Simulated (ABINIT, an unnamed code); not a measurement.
# PbI2 (P-3m1): G0W0 on several meshes in ABINIT

Wanted: mesh dependence and cost of G0W0 for PbI2 (P-3m1).

Method: PBE and many-body steps on it, plane waves, in ABINIT 10.8.3.

## (1) The starting structure

It takes space group P-3m1 (No. 164, trigonal). Conventional cell: a = 4.555 Å, b = 4.555 Å, c = 6.977 Å, α = 90.00°, β = 90.00°, γ = 120.00°. Nearest to Pb lie 6 I at 3.21 Å. I has 3 Pb at 3.21 Å nearest. Farther neighbours and most contacts between anions are not listed.

The cell and positions come from the Crystallography Open Database and are kept as given unless a step says otherwise. Spin-orbit coupling is left out unless a step names it.

## (2) Empty states on the mesh, 3×3×2 mesh, 261 bands

This step: ABINIT 10.8.3; DFT, PBE, plane waves, norm-conserving pseudopotentials.

The sums over transitions need many empty states on a uniform mesh; this step solves for them.

run.abi reads:

```
acell 3*1.0 Angstrom
rprim 
  4.554999999978 0.000000000005 0.000000000000
  -2.277499999993 3.944745714217 0.000000000000
  0.000000000000 0.000000000000 6.977000000000
ntypat 2
znucl 82 53
natom 3
typat 1 2 2
xred 
  0.000000000000 0.000000000000 0.000000000000
  0.333333333333 0.666666666667 0.265000000000
  0.666666666667 0.333333333333 0.735000000000
pp_dirpath "pseudos"
pseudos "Pb.upf, I.upf"
ecut 34
ngkpt 3 3 2
nshiftk 1
shiftk 0 0 0
kptopt 1
chksymbreak 0
iscf -2
irdden 1
istwfk *1
nband 261
nbdbuf 22
tolwfr 1e-09
nstep 60
prtvol 0
indata_prefix "in"
outdata_prefix "out"
tmpdata_prefix "tmp"
```

On the command line:

```console
> OMP_NUM_THREADS=1 mpirun -n 4 abinit run.abi > log
```

Numbers of over 12 decimals in the logs are rounded to 6 here.

Log:

```text
.Version 10.8.3 of ABINIT. v10.8.2 released Aug 2026.

 Symmetries : space group P-3 m 1 (#164); Bravais hP (primitive hexag.)
[... echo of the input left out ...]
== DATASET  1 ==================================================================
-   mpi_nproc: 4, omp_nthreads: 1 (-1 if OMP is not activated)

--- !DatasetInfo
iteration_state: {dtset: 1, }
dimensions: {natom: 3, nkpt: 6, mband: 261, nsppol: 1, nspinor: 1, nspden: 1, mpw: 8051, }
cutoff_energies: {ecut:  34.0, pawecutdg:  -1.0, }
[...]
2.87788    2.88647    2.88647    2.88998    2.88998    2.89608    2.90066    2.90066
   2.90588    2.91380    2.91809    2.91809    2.93682    2.93682    2.94145    2.95622
   2.95625    2.97800    2.99049    3.00335    3.00498
 prteigrs : prtvol=0 or 1, do not print more k-points.

== END DATASET(S) ==============================================================
================================================================================

 -outvars: echo values of variables after computation  --------
            nband         261
             nkpt           6
          spgroup         164
 [... the other variables as echoed above ...]

 Calculation completed.
```

Elapsed: 5.6 min, on 4 MPI ranks of Intel Xeon 6975P-C (Granite Rapids), shared host; peak memory 0.6 GiB.

This step gave:

* gap: 2.233 eV
* k of the valence top: 0, 0, 0.5
* k of the conduction bottom: 0, 0, 0.5
* least direct gap: 2.233 eV
* k points computed: 6
* lowest point of the top converged band, above the valence top: 71.2421 eV

On this mesh the gap is 2.233 eV.

The density comes from a self-consistent run that is not shown.

## (3) Screening, 3×3×2 mesh, 119 bands, screening to 114.3 eV

The RPA dielectric matrix is built and inverted for each q.

This step: RPA screening on PBE, plane waves, norm-conserving pseudopotentials.

run.abi, as its differences from that of step 2:

```diff
@@ -21,10 +21,11 @@
 chksymbreak 0
-iscf -2
-irdden 1
 istwfk *1
-nband 261
-nbdbuf 22
-tolwfr 1e-09
-nstep 60
-prtvol 0
+occopt 1
+irdwfk 1
+optdriver 3
+nband 119
+ecuteps 4.2
+inclvkb 2
+awtr 1
+symchi 1
 indata_prefix "in"
```

Log:

```text
.Version 10.8.3 of ABINIT. v10.8.2 released Aug 2026.

 Symmetries : space group P-3 m 1 (#164); Bravais hP (primitive hexag.)
[... echo of the input left out ...]
== DATASET  1 ==================================================================
-   mpi_nproc: 4, omp_nthreads: 1 (-1 if OMP is not activated)

--- !DatasetInfo
iteration_state: {dtset: 1, }
dimensions: {natom: 3, nkpt: 6, mband: 119, nsppol: 1, nspinor: 1, nspden: 1, mpw: 8051, }
cutoff_energies: {ecut:  34.0, pawecutdg:  -1.0, }
electrons: {nelect:   7.20000000E+01, charge:   0.00000000E+00, occopt:   1.00000000E+00, tsmear:   1.00000000E-02, }

 SCREENING: Calculation of the susceptibility and dielectric matrices

 Based on a program developped by R.W. Godby, V. Olevano, G. Onida, and L. Reining.
 Incorporated in ABINIT by V. Olevano, G.-M. Rignanese, and M. Torrent.
.Using double precision arithmetic ; gwpc =  8

[... cell and pseudopotentials left out ...]
--------------------------------------------------------------------------------

 ==== K-mesh for the wavefunctions ====
 Number of points in the irreducible wedge :     6
[... list of points left out ...]
 Together with 12 symmetry operations and time-reversal symmetry
 yields    18 points in the full Brillouin Zone.

 ==== Q-mesh for the screening function ====
 Number of points in the irreducible wedge :     6
[... list of points left out ...]
 Together with 12 symmetry operations and time-reversal symmetry
 yields    18 points in the full Brillouin Zone.

 setmesh: FFT mesh size selected  =    27x   27x   48
          total number of points  =        34992

 vcoul_init : cutoff-mode = AUXILIARY_FUNCTION
 q-points for optical limit:   1
     1)      0.000010    0.000020    0.000030

- screening: taking advantage of time-reversal symmetry
- Maximum band index for partially occupied states nbvw = 36
- Remaining bands to be divided among processors   nbcw = 83
- Number of bands treated by each node ~20

 Number of electrons calculated from density =   72.0000; Expected =   72.0000
 average of density, n =  0.085106
 r_s =    1.4103
 omega_plasma =   28.1407 [eV]

 calculating chi0 at frequencies [eV] :
  1    0.000000E+00    0.000000E+00
  2    0.000000E+00    2.814074E+01

--------------------------------------------------------------------------------
  q-point number  1        q = ( 0.000000, 0.000000, 0.000000) [r.l.u.]
--------------------------------------------------------------------------------
[... chi0 elements left out ...]
 For q-point:  0.000010 0.000020 0.000030
  dielectric constant =   6.0763
  dielectric constant without local fields =   7.5288

  Average fulfillment of the sum rule on Im[epsilon] for q-point    1 :     48.85  [%]
[... wings left out ...]
  q-point number  2        q = ( 0.333333, 0.000000, 0.000000) [r.l.u.]
--------------------------------------------------------------------------------
[... chi0 elements left out ...]
  Average fulfillment of the sum rule on Im[epsilon] for q-point    2 :     54.31  [%]

 [... 4 further q-points ...]
```

Elapsed: 65 s, on 4 MPI ranks; peak memory 1.4 GiB; 4.3 min of CPU time.

Numbers from this step:

```
ε∞ with local fields, on this mesh, along the program's q direction : 6.076
the same without local fields                                       : 7.529
plasma frequency                                                    : 28.14 eV
plane waves in the screening matrix                                 : 313
```

Local fields lower ε∞ by 19 %. On a Γ-centred mesh this coarse the value itself is usually too large, while a short band sum pulls it down.

## (4) 3×3×2

The self-energy is evaluated for the states that the input lists, and the levels follow from it, in one-shot runs by the linearised quasiparticle equation.

This step: G0W0 on PBE, plane waves, norm-conserving pseudopotentials.

run.abi, as its differences from that of step 3:

```diff
@@ -24,8 +24,17 @@
 irdwfk 1
-optdriver 3
+optdriver 4
 nband 119
+gwcalctyp 0
+ecutsigx 34
+symsigma 1
+nkptgw 2
+kptgw 
+  0.0000000000 0.0000000000 0.5000000000
+  0.0000000000 0.0000000000 0.0000000000
+bdgw 
+  34 39
+  34 39
 ecuteps 4.2
-inclvkb 2
-awtr 1
-symchi 1
+irdscr 1
+ppmodel 1
 indata_prefix "in"
```

Log:

```text
.Version 10.8.3 of ABINIT. v10.8.2 released Aug 2026.

 Symmetries : space group P-3 m 1 (#164); Bravais hP (primitive hexag.)
[... echo of the input left out ...]
== DATASET  1 ==================================================================
-   mpi_nproc: 4, omp_nthreads: 1 (-1 if OMP is not activated)

--- !DatasetInfo
iteration_state: {dtset: 1, }
dimensions: {natom: 3, nkpt: 6, mband: 119, nsppol: 1, nspinor: 1, nspden: 1, mpw: 8051, }
cutoff_energies: {ecut:  34.0, pawecutdg:  -1.0, }
electrons: {nelect:   7.20000000E+01, charge:   0.00000000E+00, occopt:   1.00000000E+00, tsmear:   1.00000000E-02, }

 SIGMA: Calculation of the GW corrections

 Based on a program developped by R.W. Godby, V. Olevano, G. Onida, and L. Reining.
 Incorporated in ABINIT by V. Olevano, G.-M. Rignanese, and M. Torrent.
.Using double precision arithmetic ; gwpc =  8

[... cell and pseudopotentials left out ...]
--------------------------------------------------------------------------------

 ==== K-mesh for the wavefunctions ====
 Number of points in the irreducible wedge :     6
[... list of points left out ...]
 Together with 12 symmetry operations and time-reversal symmetry
 yields    18 points in the full Brillouin Zone.

 ==== Q-mesh for screening function ====
 Number of points in the irreducible wedge :     6
[... list of points left out ...]
 Together with 12 symmetry operations and time-reversal symmetry
 yields    18 points in the full Brillouin Zone.

 vcoul_init : cutoff-mode = AUXILIARY_FUNCTION
 q-points for optical limit:   1
     1)      0.000010    0.000020    0.000030
 setmesh: FFT mesh size selected  =    40x   40x   72
          total number of points  =       115200

 Number of electrons calculated from density =   72.0000; Expected =   72.0000
 average of density, n =  0.085106
 r_s =    1.4103
 omega_plasma =   28.1407 [eV]

 === KS Band Gaps ===
  >>>> For spin  1
   Minimum direct gap =   2.2328 [eV], located at k-point      :   0.0000  0.0000  0.5000
   Fundamental gap    =   2.2328 [eV], Top of valence bands at :   0.0000  0.0000  0.5000
                                       Bottom of conduction at :   0.0000  0.0000  0.5000
 SIGMA fundamental parameters:
 PLASMON POLE MODEL  1
 number of plane-waves for SigmaX                 8051
 number of plane-waves for SigmaC and W            313
 number of plane-waves for wavefunctions          8051
 number of bands                                   119
 number of independent spin polarizations            1
 number of spinorial components                      1
 number of k-points in IBZ                           6
 number of q-points in IBZ                           6
 number of symmetry operations                      12
 number of k-points in BZ                           18
 number of q-points in BZ                           18
 number of frequencies for dSigma/dE                 9
 frequency step for dSigma/dE [eV]                0.25
 number of omega for Sigma on real axis              0
 max omega for Sigma on real axis  [eV]           0.00
 zcut for avoiding poles [eV]                     0.10

 EPSILON^-1 parameters (SCR file):
 dimension of the eps^-1 matrix on file            313
 dimension of the eps^-1 matrix used               313
 number of plane-waves for wavefunctions          8051
 number of bands                                   119
 number of q-points in IBZ                           6
 number of frequencies                               2
 number of real frequencies                          1
 number of imag frequencies                          1

 matrix elements of self-energy operator (all in [eV])

 Perturbative Calculation

--- !SelfEnergy_ee
iteration_state: {dtset: 1, }
kpoint     : [   0.000,    0.000,    0.500, ]
spin       : 1
KS_gap     :    2.233
QP_gap     :    2.990
Delta_QP_KS:    0.757
data: !SigmaeeData |
     Band     E0 <VxcDFT>   SigX SigC(E0)      Z dSigC/dE  Sig(E)    E-E0       E
       34   3.210 -13.620 -16.287   2.190   0.798  -0.253 -14.000  -0.380   2.830
       35   3.210 -13.620 -16.287   2.190   0.798  -0.253 -14.000  -0.380   2.830
       36   3.967 -13.940 -15.801   1.632   0.805  -0.242 -14.124  -0.184   3.783
       37   6.200  -9.975  -6.274  -3.008   0.827  -0.210  -9.402   0.573   6.773
       38   7.162 -10.947  -7.105  -2.925   0.821  -0.219 -10.195   0.752   7.914
       39   7.162 -10.947  -7.105  -2.925   0.821  -0.219 -10.195   0.752   7.914

--- !SelfEnergy_ee
iteration_state: {dtset: 1, }
kpoint     : [   0.000,    0.000,    0.000, ]
spin       : 1
KS_gap     :    3.191
QP_gap     :    4.107
Delta_QP_KS:    0.916
data: !SigmaeeData |
     Band     E0 <VxcDFT>   SigX SigC(E0)      Z dSigC/dE  Sig(E)    E-E0       E
[...]
37   6.446 -10.164  -6.464  -2.971   0.824  -0.214  -9.563   0.601   7.046
       38   7.345 -11.219  -7.298  -2.957   0.819  -0.221 -10.430   0.789   8.134
       39   7.345 -11.219  -7.298  -2.957   0.819  -0.221 -10.430   0.789   8.134

== END DATASET(S) ==============================================================
================================================================================

 -outvars: echo values of variables after computation  --------
           etotal      0.0000000000E+00
            nband         119
             nkpt           6
          spgroup         164
 [... the other variables as echoed above ...]

 Calculation completed.
```

Run time: 12 s. Hardware: 4 MPI ranks; peak memory 1.2 GiB; 48 s of CPU time.

Numbers from this step:

- G0W0 gap on the points computed: 2.990 eV
- starting gap on the mesh: 2.233 eV
- k of the valence top: 0, 0, 0.5
- k of the conduction bottom: 0, 0, 0.5
- Z at the valence top: 0.805
- Z at the conduction bottom: 0.827
- least direct G0W0 gap on the computed points: 2.990 eV

The gap on the mesh goes from 2.23 eV to 2.99 eV, a correction of +0.76 eV.

## (5) Empty states on the mesh, 3×3×1 mesh, 129 bands

This step: DFT, PBE, plane waves, norm-conserving pseudopotentials.

run.abi, as its differences from that of step 4:

```diff
@@ -16,3 +16,3 @@
 ecut 34
-ngkpt 3 3 2
+ngkpt 3 3 1
 nshiftk 1
@@ -21,20 +21,10 @@
 chksymbreak 0
+iscf -2
+irdden 1
 istwfk *1
-occopt 1
-irdwfk 1
-optdriver 4
-nband 119
-gwcalctyp 0
-ecutsigx 34
-symsigma 1
-nkptgw 2
-kptgw 
-  0.0000000000 0.0000000000 0.5000000000
-  0.0000000000 0.0000000000 0.0000000000
-bdgw 
-  34 39
-  34 39
-ecuteps 4.2
-irdscr 1
-ppmodel 1
+nband 129
+nbdbuf 10
+tolwfr 1e-09
+nstep 60
+prtvol 0
 indata_prefix "in"
```

On the command line:

```console
> OMP_NUM_THREADS=1 mpirun -n 3 abinit run.abi > log
```

Log:

```text
.Version 10.8.3 of ABINIT. v10.8.2 released Aug 2026.

 Symmetries : space group P-3 m 1 (#164); Bravais hP (primitive hexag.)
[... echo of the input left out ...]
== DATASET  1 ==================================================================
-   mpi_nproc: 3, omp_nthreads: 1 (-1 if OMP is not activated)

--- !DatasetInfo
iteration_state: {dtset: 1, }
dimensions: {natom: 3, nkpt: 3, mband: 129, nsppol: 1, nspinor: 1, nspden: 1, mpw: 8051, }
cutoff_energies: {ecut:  34.0, pawecutdg:  -1.0, }
[...]
1.45408    1.45408    1.47350    1.48179    1.49971    1.49971    1.53038    1.54442
   1.54442    1.57685    1.57833    1.57835    1.58230    1.58621    1.58630    1.60405
   1.60680
 prteigrs : prtvol=0 or 1, do not print more k-points.

== END DATASET(S) ==============================================================
================================================================================

 -outvars: echo values of variables after computation  --------
            nband         129
             nkpt           3
          spgroup         164
 [... the other variables as echoed above ...]

 Calculation completed.
```

The job ended after 35 s (3 MPI ranks; peak memory 0.34 GiB).

Numbers from this step:

| Quantity | Value |
| --- | --- |
| gap | 2.796 eV |
| k of the valence top | 0.3333, 0, 0 |
| k of the conduction bottom | 0, 0, 0 |
| least direct gap | 3.191 eV |
| k points computed | 3 |
| lowest point of the top converged band, above the valence top | 37.99 eV |

On this mesh the gap is 2.796 eV.

## (6) Screening, 3×3×1 mesh, 119 bands, screening to 114.3 eV

This step: RPA screening on PBE, plane waves, norm-conserving pseudopotentials.

run.abi, as its differences from that of step 5:

```diff
@@ -21,10 +21,11 @@
 chksymbreak 0
-iscf -2
-irdden 1
 istwfk *1
-nband 129
-nbdbuf 10
-tolwfr 1e-09
-nstep 60
-prtvol 0
+occopt 1
+irdwfk 1
+optdriver 3
+nband 119
+ecuteps 4.2
+inclvkb 2
+awtr 1
+symchi 1
 indata_prefix "in"
```

On the command line:

```console
> OMP_NUM_THREADS=1 mpirun -n 4 abinit run.abi > log
```

Log:

```text
.Version 10.8.3 of ABINIT. v10.8.2 released Aug 2026.

 Symmetries : space group P-3 m 1 (#164); Bravais hP (primitive hexag.)
[... echo of the input left out ...]
== DATASET  1 ==================================================================
-   mpi_nproc: 4, omp_nthreads: 1 (-1 if OMP is not activated)

--- !DatasetInfo
iteration_state: {dtset: 1, }
dimensions: {natom: 3, nkpt: 3, mband: 119, nsppol: 1, nspinor: 1, nspden: 1, mpw: 8051, }
cutoff_energies: {ecut:  34.0, pawecutdg:  -1.0, }
electrons: {nelect:   7.20000000E+01, charge:   0.00000000E+00, occopt:   1.00000000E+00, tsmear:   1.00000000E-02, }

 SCREENING: Calculation of the susceptibility and dielectric matrices

 Based on a program developped by R.W. Godby, V. Olevano, G. Onida, and L. Reining.
 Incorporated in ABINIT by V. Olevano, G.-M. Rignanese, and M. Torrent.
.Using double precision arithmetic ; gwpc =  8

[... cell and pseudopotentials left out ...]
--------------------------------------------------------------------------------

 ==== K-mesh for the wavefunctions ====
 Number of points in the irreducible wedge :     3
[... list of points left out ...]
 Together with 12 symmetry operations and time-reversal symmetry
 yields     9 points in the full Brillouin Zone.

 ==== Q-mesh for the screening function ====
 Number of points in the irreducible wedge :     3
[... list of points left out ...]
 Together with 12 symmetry operations and time-reversal symmetry
 yields     9 points in the full Brillouin Zone.

 setmesh: FFT mesh size selected  =    27x   27x   48
          total number of points  =        34992

 vcoul_init : cutoff-mode = AUXILIARY_FUNCTION
 q-points for optical limit:   1
     1)      0.000010    0.000020    0.000030

- screening: taking advantage of time-reversal symmetry
- Maximum band index for partially occupied states nbvw = 36
- Remaining bands to be divided among processors   nbcw = 83
- Number of bands treated by each node ~20

 Number of electrons calculated from density =   72.0000; Expected =   72.0000
 average of density, n =  0.085106
 r_s =    1.4103
 omega_plasma =   28.1407 [eV]

 calculating chi0 at frequencies [eV] :
  1    0.000000E+00    0.000000E+00
  2    0.000000E+00    2.814074E+01

--------------------------------------------------------------------------------
  q-point number  1        q = ( 0.000000, 0.000000, 0.000000) [r.l.u.]
--------------------------------------------------------------------------------
[... chi0 elements left out ...]
 For q-point:  0.000010 0.000020 0.000030
  dielectric constant =   6.0916
  dielectric constant without local fields =   7.5307

  Average fulfillment of the sum rule on Im[epsilon] for q-point    1 :     49.02  [%]
[... wings left out ...]
  q-point number  2        q = ( 0.333333, 0.000000, 0.000000) [r.l.u.]
--------------------------------------------------------------------------------
[... chi0 elements left out ...]
  Average fulfillment of the sum rule on Im[epsilon] for q-point    2 :     54.38  [%]

 [... 1 further q-points ...]
```

The job ended after 27 s (4 MPI ranks; peak memory 0.93 GiB).

Numbers from this step:

| Quantity | Value |
| --- | --- |
| ε∞ with local fields, on this mesh, along the program's q direction | 6.092 |
| the same without local fields | 7.531 |
| plasma frequency | 28.14 eV |
| plane waves in the screening matrix | 313 |

(Continued in part 2 of 2.)

[Paths, hosts, dates, memory and timing lines, banners, echoed tables and standing remarks are left out of the program output.]

[Logs are printed without paths, hosts, clocks, repeated set-up lines and the standing remarks that a program may print on its own settings, such as how far it seeks lower states.]

[Runs of the session that timed out or met a known fault of the program may be left out.]

[Hosts, paths, dates, database ids (printed as entryN), source tags and the programs' standing remarks are cut or masked in the printed files.]

[G0W0 gaps are taken among the corrected bands and points alone; a level outside them can change the order at an edge.]

[Where the unnamed code stands beside ABINIT at settings called matched, ABINIT's density can come from a denser mesh and the files from another edition; pairs whose starting gaps differed by over 0.03 eV were left out, so agreement reads better than it is.]
